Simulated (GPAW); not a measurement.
Two runs for the Li K edge of atom 4 in LiTiO2 (R3m). Run A: GPAW, LDA, excited-electron core hole (neutral cell), 28-atom cell with 6.9 Å between holes, 4×4×4 k points, dipole transitions, Gaussian full width 0.9 eV up to 4 eV, rising linearly to 3.5 eV at 25 eV. Run B differs in one choice.

Energy from the lowest empty level; intensity scaled to a mean of 1 over the first 20 eV:

| E (eV) | A | B |
| --- | --- | --- |
| -2.0 | 0.00 | 0.00 |
| -1.5 | 0.00 | 0.00 |
| -1.0 | 0.00 | 0.00 |
| -0.5 | 0.02 | 0.09 |
| 0.0 | 0.09 | 0.59 |
| 0.5 | 0.18 | 1.29 |
| 1.0 | 0.27 | 1.09 |
| 1.5 | 0.53 | 0.63 |
| 2.0 | 1.73 | 0.67 |
| 2.5 | 3.14 | 1.00 |
| 3.0 | 2.22 | 1.36 |
| 3.5 | 1.71 | 1.15 |
| 4.0 | 2.74 | 1.39 |
| 4.5 | 2.64 | 2.64 |
| 5.0 | 2.02 | 3.89 |
| 5.5 | 1.56 | 4.90 |
| 6.0 | 1.06 | 4.78 |
| 6.5 | 0.93 | 3.24 |
| 7.0 | 1.33 | 1.44 |
| 7.5 | 2.09 | 0.55 |
| 8.0 | 2.52 | 0.46 |
| 8.5 | 2.37 | 0.57 |
| 9.0 | 1.93 | 0.52 |
| 9.5 | 1.42 | 0.38 |
| 10.0 | 1.01 | 0.33 |
| 10.5 | 0.77 | 0.38 |
| 11.0 | 0.59 | 0.43 |
| 11.5 | 0.46 | 0.44 |
| 12.0 | 0.38 | 0.43 |
| 12.5 | 0.34 | 0.40 |
| 13.0 | 0.30 | 0.36 |
| 13.5 | 0.25 | 0.32 |
| 14.0 | 0.21 | 0.29 |
| 14.5 | 0.18 | 0.29 |
| 15.0 | 0.17 | 0.30 |
| 15.5 | 0.18 | 0.33 |
| 16.0 | 0.19 | 0.34 |
| 16.5 | 0.22 | 0.35 |
| 17.0 | 0.26 | 0.36 |
| 17.5 | 0.29 | 0.37 |
| 18.0 | 0.32 | 0.38 |
| 18.5 | 0.34 | 0.40 |
| 19.0 | 0.36 | 0.42 |
| 19.5 | 0.38 | 0.45 |
| 20.0 | 0.41 | 0.49 |
| 20.5 | 0.44 | 0.52 |
| 21.0 | 0.47 | 0.56 |
| 21.5 | 0.50 | 0.58 |
| 22.0 | 0.53 | 0.60 |
| 22.5 | 0.56 | 0.60 |
| 23.0 | 0.58 | 0.60 |
| 23.5 | 0.59 | 0.59 |
| 24.0 | 0.59 | 0.59 |
| 24.5 | 0.58 | 0.59 |
| 25.0 | 0.56 | 0.61 |
| 25.5 | 0.53 | 0.62 |
| 26.0 | 0.51 | 0.63 |
| 26.5 | 0.49 | 0.63 |
| 27.0 | 0.48 | 0.61 |
| 27.5 | 0.49 | 0.58 |
| 28.0 | 0.50 | 0.55 |
| 28.5 | 0.52 | 0.51 |
| 29.0 | 0.52 | 0.48 |
| 29.5 | 0.52 | 0.45 |

What was changed?
a) the volume of the cell
b) the size of the supercell
c) the plane-wave cutoff
d) the broadening

(b): run B changes the supercell atoms from 28 to 4, and the k mesh follows the cell. The scaled spectrum changes by 89 % r.m.s. Another feature, at 5.7 eV (5.04), becomes the highest below 16 eV; the one at 2.5 eV (3.14) is now at 3.0 eV (1.36). Other settings could leave a like mark; this is the one that was changed.

What the underlying runs cost (GPAW, LDA, LiTiO2, cutoff 500 eV), all on 4 MPI ranks of Arm Neoverse N1, shared host:

| run | atoms | k-mesh | spectrum's k-mesh | empty bands | core hole | wall time |
| --- | --- | --- | --- | --- | --- | --- |
| SCF | 4 | 10×10×10 | – | – | – | 2.6 min |
| core-level spectrum | 28 | 3×3×3 | 4×4×4 | 198 | XCH | 23 min |
| core-level spectrum (altered settings) | 4 | 8×8×8 | 10×10×10 | 31 | XCH | 9 min |

[Hosts, paths, dates, database ids (printed as entryN), source tags and the programs' standing remarks are cut or masked in the printed files.]

[Lists of maxima count a maximum above −3 eV only where it reaches 4 % of the highest in the window and stands out from its surroundings by 2 % of it (1.5 % where it reaches 55 %); shoulders and weaker maxima are passed over, and of the rest the first, up to two pre-edge ones and the few strongest are named.]
